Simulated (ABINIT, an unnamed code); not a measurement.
**How the form of the self-energy moves the gap of KCl (Pm-3m)**

Aim: compare treatments of exchange, screening and correlation for the gap of KCl (Pm-3m).

Calculated with ABINIT 10.8.3; LDA and many-body steps on it, plane waves.

### 1. The starting structure

The structure is cubic, space group Pm-3m (No. 221). Conventional cell: a = 3.839 Å, b = 3.839 Å, c = 3.839 Å, α = 90.00°, β = 90.00°, γ = 90.00°. Nearest to K lie 8 Cl at 3.32 Å. Nearest to Cl lie 8 K at 3.32 Å. Farther neighbours and most contacts between anions are not listed.

The cell and positions are those that the Materials Project relaxed with its own functionals (PBE, PBE+U or r2SCAN), kept fixed. This is not the form that KCl usually takes at ambient conditions.

### 2. Empty states on the mesh, 4×4×4 mesh, 184 bands

This step: ABINIT 10.8.3; DFT, LDA, plane waves, norm-conserving pseudopotentials.

The sums over transitions need many empty states on a uniform mesh; this step solves for them.

run.abi reads:

```
acell 3*1.0 Angstrom
rprim 
  3.839196000000 0.000000000000 0.000000000000
  0.000000000000 3.839196000000 0.000000000000
  0.000000000000 0.000000000000 3.839196000000
ntypat 2
znucl 19 17
natom 2
typat 1 2
xred 
  0.000000000000 0.000000000000 0.000000000000
  0.500000000000 0.500000000000 0.500000000000
pp_dirpath "pseudos"
pseudos "K.upf, Cl.upf"
ecut 32
ngkpt 4 4 4
nshiftk 1
shiftk 0 0 0
kptopt 1
chksymbreak 0
irdden 1
istwfk *1
nband 184
prtvol 0
optdriver 6
gwr_task "HDIAGO"
paral_kgb 0
occopt 1
indata_prefix "in"
outdata_prefix "out"
tmpdata_prefix "tmp"
```

Launch:

```
$ OMP_NUM_THREADS=1 mpirun -n 4 abinit run.abi > log
```

Output:

```text
.Version 10.8.3 of ABINIT. v10.8.2 released Aug 2026.

 Symmetries : space group Pm -3 m (#221); Bravais cP (primitive cubic)
[... echo of the input left out ...]
== DATASET  1 ==================================================================
-   mpi_nproc: 4, omp_nthreads: 1 (-1 if OMP is not activated)

--- !DatasetInfo
iteration_state: {dtset: 1, }
dimensions: {natom: 2, nkpt: 10, mband: 184, nsppol: 1, nspinor: 1, nspden: 1, mpw: 3362, }
cutoff_energies: {ecut:  32.0, pawecutdg:  -1.0, }
[...]
Indirect band gap semiconductor
 Fundamental gap:     4.364 (eV)
   VBM:     0.708 (eV) at k: [ 5.0000E-01,  5.0000E-01,  0.0000E+00]
   CBM:     5.072 (eV) at k: [ 0.0000E+00,  0.0000E+00,  0.0000E+00]
 Direct gap:         4.575 (eV) at k: [ 0.0000E+00,  0.0000E+00,  0.0000E+00]

== END DATASET(S) ==============================================================
================================================================================

 -outvars: echo values of variables after computation  --------
           etotal      0.0000000000E+00
            nband         184
             nkpt          10
          spgroup         221
 [... the other variables as echoed above ...]

 Calculation completed.
```

Wall time 80 s (4 MPI ranks of Arm Neoverse V1, shared host); peak memory 2.6 GiB; 5.3 min of CPU time.

Numbers from this step:

* gap: 4.364 eV
* k of the valence top: 0.5, 0.5, 0
* k of the conduction bottom: 0, 0, 0
* least direct gap: 4.575 eV
* k points computed: 10
* lowest point of the top converged band, above the valence top: 109.9681 eV

On this mesh the gap is 4.364 eV.

The density comes from a self-consistent run that is not shown.

### 3. Screening, 4×4×4 mesh, 76 bands, screening to 141.5 eV

The RPA dielectric matrix is built and inverted for each q.

This step: RPA screening on LDA, plane waves, norm-conserving pseudopotentials.

run.abi, as its differences from that of step 2:

```diff
@@ -20,10 +20,11 @@
 chksymbreak 0
-irdden 1
 istwfk *1
-nband 184
-prtvol 0
-optdriver 6
-gwr_task "HDIAGO"
-paral_kgb 0
 occopt 1
+irdwfk 1
+optdriver 3
+nband 76
+ecuteps 5.2
+inclvkb 2
+awtr 1
+symchi 1
 indata_prefix "in"
```

Output:

```text
.Version 10.8.3 of ABINIT. v10.8.2 released Aug 2026.

 Symmetries : space group Pm -3 m (#221); Bravais cP (primitive cubic)
[... echo of the input left out ...]
== DATASET  1 ==================================================================
-   mpi_nproc: 4, omp_nthreads: 1 (-1 if OMP is not activated)

--- !DatasetInfo
iteration_state: {dtset: 1, }
dimensions: {natom: 2, nkpt: 10, mband: 76, nsppol: 1, nspinor: 1, nspden: 1, mpw: 3362, }
cutoff_energies: {ecut:  32.0, pawecutdg:  -1.0, }
electrons: {nelect:   1.60000000E+01, charge:   0.00000000E+00, occopt:   1.00000000E+00, tsmear:   1.00000000E-02, }

 SCREENING: Calculation of the susceptibility and dielectric matrices

 Based on a program developped by R.W. Godby, V. Olevano, G. Onida, and L. Reining.
 Incorporated in ABINIT by V. Olevano, G.-M. Rignanese, and M. Torrent.
.Using double precision arithmetic ; gwpc =  8

[... cell and pseudopotentials left out ...]
--------------------------------------------------------------------------------

 ==== K-mesh for the wavefunctions ====
 Number of points in the irreducible wedge :    10
[... list of points left out ...]
 Together with 48 symmetry operations and time-reversal symmetry
 yields    64 points in the full Brillouin Zone.

 ==== Q-mesh for the screening function ====
 Number of points in the irreducible wedge :    10
[... list of points left out ...]
 Together with 48 symmetry operations and time-reversal symmetry
 yields    64 points in the full Brillouin Zone.

 setmesh: FFT mesh size selected  =    25x   25x   25
          total number of points  =        15625

 vcoul_init : cutoff-mode = AUXILIARY_FUNCTION
 q-points for optical limit:   1
     1)      0.000010    0.000020    0.000030

- screening: taking advantage of time-reversal symmetry
- Maximum band index for partially occupied states nbvw = 8
- Remaining bands to be divided among processors   nbcw = 68
- Number of bands treated by each node ~17

 Number of electrons calculated from density =   16.0000; Expected =   16.0000
 average of density, n =  0.041899
 r_s =    1.7861
 omega_plasma =   19.7450 [eV]

 calculating chi0 at frequencies [eV] :
  1    0.000000E+00    0.000000E+00
  2    0.000000E+00    1.974499E+01

--------------------------------------------------------------------------------
  q-point number  1        q = ( 0.000000, 0.000000, 0.000000) [r.l.u.]
--------------------------------------------------------------------------------
[... chi0 elements left out ...]
 For q-point:  0.000010 0.000020 0.000030
  dielectric constant =   2.5331
  dielectric constant without local fields =   2.9833

  Average fulfillment of the sum rule on Im[epsilon] for q-point    1 :     64.67  [%]
[... wings left out ...]
  q-point number  2        q = ( 0.250000, 0.000000, 0.000000) [r.l.u.]
--------------------------------------------------------------------------------
[... chi0 elements left out ...]
  Average fulfillment of the sum rule on Im[epsilon] for q-point    2 :     75.01  [%]

 [... 8 further q-points ...]
```

The job ended after 14 s (4 MPI ranks; peak memory 0.61 GiB; 55 s of CPU time).

This step gave:

- ε∞ with local fields, on this mesh, along the program's q direction: 2.533
- the same without local fields: 2.983
- plasma frequency: 19.75 eV
- plane waves in the screening matrix: 203

Local fields lower ε∞ by 15 %. On a Γ-centred mesh this coarse the value itself is usually too large, while a short band sum pulls it down.

### 4. G0W0, Godby-Needs plasmon pole

The self-energy is evaluated for the states that the input lists, and the levels follow from it, in one-shot runs by the linearised quasiparticle equation.

This step: G0W0 on LDA, plane waves, norm-conserving pseudopotentials.

run.abi, as its differences from that of step 3:

```diff
@@ -23,8 +23,17 @@
 irdwfk 1
-optdriver 3
+optdriver 4
 nband 76
+gwcalctyp 0
+ecutsigx 32
+symsigma 1
+nkptgw 2
+kptgw 
+  0.5000000000 0.5000000000 0.0000000000
+  0.0000000000 0.0000000000 0.0000000000
+bdgw 
+  6 10
+  6 11
 ecuteps 5.2
-inclvkb 2
-awtr 1
-symchi 1
+irdscr 1
+ppmodel 1
 indata_prefix "in"
```

Output:

```text
.Version 10.8.3 of ABINIT. v10.8.2 released Aug 2026.

 Symmetries : space group Pm -3 m (#221); Bravais cP (primitive cubic)
[... echo of the input left out ...]
== DATASET  1 ==================================================================
-   mpi_nproc: 4, omp_nthreads: 1 (-1 if OMP is not activated)

--- !DatasetInfo
iteration_state: {dtset: 1, }
dimensions: {natom: 2, nkpt: 10, mband: 76, nsppol: 1, nspinor: 1, nspden: 1, mpw: 3362, }
cutoff_energies: {ecut:  32.0, pawecutdg:  -1.0, }
electrons: {nelect:   1.60000000E+01, charge:   0.00000000E+00, occopt:   1.00000000E+00, tsmear:   1.00000000E-02, }

 SIGMA: Calculation of the GW corrections

 Based on a program developped by R.W. Godby, V. Olevano, G. Onida, and L. Reining.
 Incorporated in ABINIT by V. Olevano, G.-M. Rignanese, and M. Torrent.
.Using double precision arithmetic ; gwpc =  8

[... cell and pseudopotentials left out ...]
--------------------------------------------------------------------------------

 ==== K-mesh for the wavefunctions ====
 Number of points in the irreducible wedge :    10
[... list of points left out ...]
 Together with 48 symmetry operations and time-reversal symmetry
 yields    64 points in the full Brillouin Zone.

 ==== Q-mesh for screening function ====
 Number of points in the irreducible wedge :    10
[... list of points left out ...]
 Together with 48 symmetry operations and time-reversal symmetry
 yields    64 points in the full Brillouin Zone.

 vcoul_init : cutoff-mode = AUXILIARY_FUNCTION
 q-points for optical limit:   1
     1)      0.000010    0.000020    0.000030
 setmesh: FFT mesh size selected  =    40x   40x   40
          total number of points  =        64000

 Number of electrons calculated from density =   16.0000; Expected =   16.0000
 average of density, n =  0.041899
 r_s =    1.7861
 omega_plasma =   19.7450 [eV]

 === KS Band Gaps ===
  >>>> For spin  1
   Minimum direct gap =   4.5754 [eV], located at k-point      :   0.0000  0.0000  0.0000
   Fundamental gap    =   4.3641 [eV], Top of valence bands at :   0.5000  0.5000  0.0000
                                       Bottom of conduction at :   0.0000  0.0000  0.0000
 SIGMA fundamental parameters:
 PLASMON POLE MODEL  1
 number of plane-waves for SigmaX                 3287
 number of plane-waves for SigmaC and W            203
 number of plane-waves for wavefunctions          3287
 number of bands                                    76
 number of independent spin polarizations            1
 number of spinorial components                      1
 number of k-points in IBZ                          10
 number of q-points in IBZ                          10
 number of symmetry operations                      48
 number of k-points in BZ                           64
 number of q-points in BZ                           64
 number of frequencies for dSigma/dE                 9
 frequency step for dSigma/dE [eV]                0.25
 number of omega for Sigma on real axis              0
 max omega for Sigma on real axis  [eV]           0.00
 zcut for avoiding poles [eV]                     0.10

 EPSILON^-1 parameters (SCR file):
 dimension of the eps^-1 matrix on file            203
 dimension of the eps^-1 matrix used               203
 number of plane-waves for wavefunctions          3287
 number of bands                                    76
 number of q-points in IBZ                          10
 number of frequencies                               2
 number of real frequencies                          1
 number of imag frequencies                          1

 matrix elements of self-energy operator (all in [eV])

 Perturbative Calculation

--- !SelfEnergy_ee
iteration_state: {dtset: 1, }
kpoint     : [   0.500,    0.500,    0.000, ]
spin       : 1
KS_gap     :    5.807
QP_gap     :    9.162
Delta_QP_KS:    3.355
data: !SigmaeeData |
     Band     E0 <VxcDFT>   SigX SigC(E0)      Z dSigC/dE  Sig(E)    E-E0       E
        6  -0.527 -13.141 -17.932   2.421   0.799  -0.252 -15.034  -1.893  -2.420
        7  -0.527 -13.141 -17.932   2.421   0.799  -0.252 -15.034  -1.893  -2.420
        8   0.708 -14.212 -18.713   2.283   0.801  -0.249 -15.988  -1.775  -1.067
        9   6.515  -8.500  -3.630  -3.040   0.863  -0.158  -6.920   1.580   8.095
       10   7.678  -9.675  -4.394  -3.100   0.859  -0.165  -7.802   1.872   9.551

--- !SelfEnergy_ee
iteration_state: {dtset: 1, }
kpoint     : [   0.000,    0.000,    0.000, ]
spin       : 1
KS_gap     :    4.575
QP_gap     :    7.637
Delta_QP_KS:    3.062
data: !SigmaeeData |
     Band     E0 <VxcDFT>   SigX SigC(E0)      Z dSigC/dE  Sig(E)    E-E0       E
        6   0.497 -14.027 -18.565   2.296   0.801  -0.249 -15.822  -1.795  -1.298
        7   0.497 -14.027 -18.565   2.296   0.801  -0.249 -15.822  -1.795  -1.298
        8   0.497 -14.027 -18.565   2.296   0.801  -0.249 -15.822  -1.795  -1.298
        9   5.072  -8.504  -3.956  -3.074   0.860  -0.163  -7.237   1.267   6.339
       10   6.950  -8.940  -3.847  -3.014   0.863  -0.159  -7.147   1.792   8.743
       11   6.950  -8.940  -3.847  -3.014   0.863  -0.159  -7.147   1.792   8.743

== END DATASET(S) ==============================================================
================================================================================

 -outvars: echo values of variables after computation  --------
           etotal      0.0000000000E+00
            nband          76
             nkpt          10
          spgroup         221
 [... the other variables as echoed above ...]

 Calculation completed.
```

It took 8.5 s on 4 MPI ranks; peak memory 0.65 GiB.

Numbers from this step:

| Item | Value |
| --- | --- |
| G0W0 gap on the points computed | 7.406 eV |
| starting gap on the mesh | 4.364 eV |
| k of the valence top | 0.5, 0.5, 0 |
| k of the conduction bottom | 0, 0, 0 |
| Z at the valence top | 0.801 |
| Z at the conduction bottom | 0.86 |
| least direct G0W0 gap on the computed points | 7.637 eV |

The gap on the mesh goes from 4.36 eV to 7.41 eV, a correction of +3.04 eV.

### 5. G0W0, Hybertsen-Louie plasmon pole

run.abi, as its differences from that of step 4:

```diff
@@ -37,3 +37,3 @@
 irdscr 1
-ppmodel 1
+ppmodel 2
 indata_prefix "in"
```

Output:

```text
.Version 10.8.3 of ABINIT. v10.8.2 released Aug 2026.

 Symmetries : space group Pm -3 m (#221); Bravais cP (primitive cubic)
[... echo of the input left out ...]
== DATASET  1 ==================================================================
-   mpi_nproc: 4, omp_nthreads: 1 (-1 if OMP is not activated)

--- !DatasetInfo
iteration_state: {dtset: 1, }
dimensions: {natom: 2, nkpt: 10, mband: 76, nsppol: 1, nspinor: 1, nspden: 1, mpw: 3362, }
cutoff_energies: {ecut:  32.0, pawecutdg:  -1.0, }
electrons: {nelect:   1.60000000E+01, charge:   0.00000000E+00, occopt:   1.00000000E+00, tsmear:   1.00000000E-02, }

 SIGMA: Calculation of the GW corrections

 Based on a program developped by R.W. Godby, V. Olevano, G. Onida, and L. Reining.
 Incorporated in ABINIT by V. Olevano, G.-M. Rignanese, and M. Torrent.
.Using double precision arithmetic ; gwpc =  8

[... cell and pseudopotentials left out ...]
--------------------------------------------------------------------------------

 ==== K-mesh for the wavefunctions ====
 Number of points in the irreducible wedge :    10
[... list of points left out ...]
 Together with 48 symmetry operations and time-reversal symmetry
 yields    64 points in the full Brillouin Zone.

 ==== Q-mesh for screening function ====
 Number of points in the irreducible wedge :    10
[... list of points left out ...]
 Together with 48 symmetry operations and time-reversal symmetry
 yields    64 points in the full Brillouin Zone.

 vcoul_init : cutoff-mode = AUXILIARY_FUNCTION
 q-points for optical limit:   1
     1)      0.000010    0.000020    0.000030
 setmesh: FFT mesh size selected  =    40x   40x   40
          total number of points  =        64000

 Number of electrons calculated from density =   16.0000; Expected =   16.0000
[...]
number of omega for Sigma on real axis              0
 max omega for Sigma on real axis  [eV]           0.00
 zcut for avoiding poles [eV]                     0.10

 EPSILON^-1 parameters (SCR file):
 dimension of the eps^-1 matrix on file            203
 dimension of the eps^-1 matrix used               203
 number of plane-waves for wavefunctions          3287
 number of bands                                    76
 number of q-points in IBZ                          10
 number of frequencies                               2
 number of real frequencies                          1
 number of imag frequencies                          1

 matrix elements of self-energy operator (all in [eV])

 Perturbative Calculation

--- !SelfEnergy_ee
iteration_state: {dtset: 1, }
kpoint     : [   0.500,    0.500,    0.000, ]
spin       : 1
KS_gap     :    5.807
QP_gap     :    9.382
Delta_QP_KS:    3.575
data: !SigmaeeData |
     Band     E0 <VxcDFT>   SigX SigC(E0)      Z dSigC/dE  Sig(E)    E-E0       E
        6  -0.527 -13.141 -17.932   2.049   0.857  -0.166 -15.491  -2.350  -2.877
        7  -0.527 -13.141 -17.932   2.049   0.857  -0.166 -15.491  -2.350  -2.877
        8   0.708 -14.212 -18.713   1.927   0.857  -0.167 -16.418  -2.206  -1.498
[...]
--- !SelfEnergy_ee
iteration_state: {dtset: 1, }
kpoint     : [   0.000,    0.000,    0.000, ]
spin       : 1
KS_gap     :    4.575
QP_gap     :    7.892
Delta_QP_KS:    3.317
data: !SigmaeeData |
     Band     E0 <VxcDFT>   SigX SigC(E0)      Z dSigC/dE  Sig(E)    E-E0       E
[...]
10   6.950  -8.940  -3.847  -3.284   0.887  -0.127  -7.336   1.604   8.554
       11   6.950  -8.940  -3.847  -3.284   0.887  -0.127  -7.336   1.604   8.554

== END DATASET(S) ==============================================================
================================================================================

 -outvars: echo values of variables after computation  --------
           etotal      0.0000000000E+00
            nband          76
             nkpt          10
          spgroup         221
 [... the other variables as echoed above ...]

 Calculation completed.
```

It took 8.3 s on 4 MPI ranks; peak memory 0.65 GiB; 33 s of CPU time.

Numbers from this step:

```yaml
g0w0_gap_on_the_points_computed: 7.66 eV
starting_gap_on_the_mesh: 4.364 eV
k_of_the_valence_top: 0.5, 0.5, 0
k_of_the_conduction_bottom: 0, 0, 0
z_at_the_valence_top: 0.857
z_at_the_conduction_bottom: 0.887
least_direct_g0w0_gap_on_the_computed_points: 7.893 eV
```

Against G0W0 in ABINIT (4×4×4 mesh, 76 bands, screening to 141.5 eV, Godby-Needs plasmon pole), the gap moves by +0.254 eV.

### 6. G0W0, Engel-Farid plasmon pole

run.abi, as its differences from that of step 5:

```diff
@@ -37,3 +37,3 @@
 irdscr 1
-ppmodel 2
+ppmodel 4
 indata_prefix "in"
```

Output:

```text
.Version 10.8.3 of ABINIT. v10.8.2 released Aug 2026.

 Symmetries : space group Pm -3 m (#221); Bravais cP (primitive cubic)
[... echo of the input left out ...]
== DATASET  1 ==================================================================
-   mpi_nproc: 4, omp_nthreads: 1 (-1 if OMP is not activated)

--- !DatasetInfo
iteration_state: {dtset: 1, }
dimensions: {natom: 2, nkpt: 10, mband: 76, nsppol: 1, nspinor: 1, nspden: 1, mpw: 3362, }
cutoff_energies: {ecut:  32.0, pawecutdg:  -1.0, }
[...]
Band     E0 <VxcDFT>   SigX SigC(E0)      Z dSigC/dE  Sig(E)    E-E0       E
[...]
10   6.950  -8.940  -3.847  -3.077   0.871  -0.149  -7.185   1.754   8.704
       11   6.950  -8.940  -3.847  -3.077   0.871  -0.149  -7.185   1.754   8.704

== END DATASET(S) ==============================================================
================================================================================

 -outvars: echo values of variables after computation  --------
           etotal      0.0000000000E+00
            nband          76
             nkpt          10
          spgroup         221
 [... the other variables as echoed above ...]

 Calculation completed.
```

Wall time 4.8 s (4 MPI ranks); peak memory 0.67 GiB.

Numbers from this step:

| Property | Result |
| --- | --- |
| G0W0 gap on the points computed | 7.481 eV |
| starting gap on the mesh | 4.364 eV |
| k of the valence top | 0.5, 0.5, 0 |
| k of the conduction bottom | 0, 0, 0 |
| least direct G0W0 gap on the computed points | 7.714 eV |

Against G0W0 in ABINIT (4×4×4 mesh, 76 bands, screening to 141.5 eV, Godby-Needs plasmon pole), the gap moves by +0.075 eV.

(Part 1 of 2 ends here.)

[Paths, hosts, dates, memory and timing lines, banners, echoed tables and standing remarks are left out of the program output.]

[Logs are printed without paths, hosts, clocks, repeated set-up lines and the standing remarks that a program may print on its own settings, such as how far it seeks lower states.]

[Runs of the session that timed out or met a known fault of the program may be left out.]

[Hosts, paths, dates, database ids (printed as entryN), source tags and the programs' standing remarks are cut or masked in the printed files.]

[G0W0 gaps are taken among the corrected bands and points alone; a level outside them can change the order at an edge.]

[Where the unnamed code stands beside ABINIT at settings called matched, ABINIT's density can come from a denser mesh and the files from another edition; pairs whose starting gaps differed by over 0.03 eV were left out, so agreement reads better than it is.]
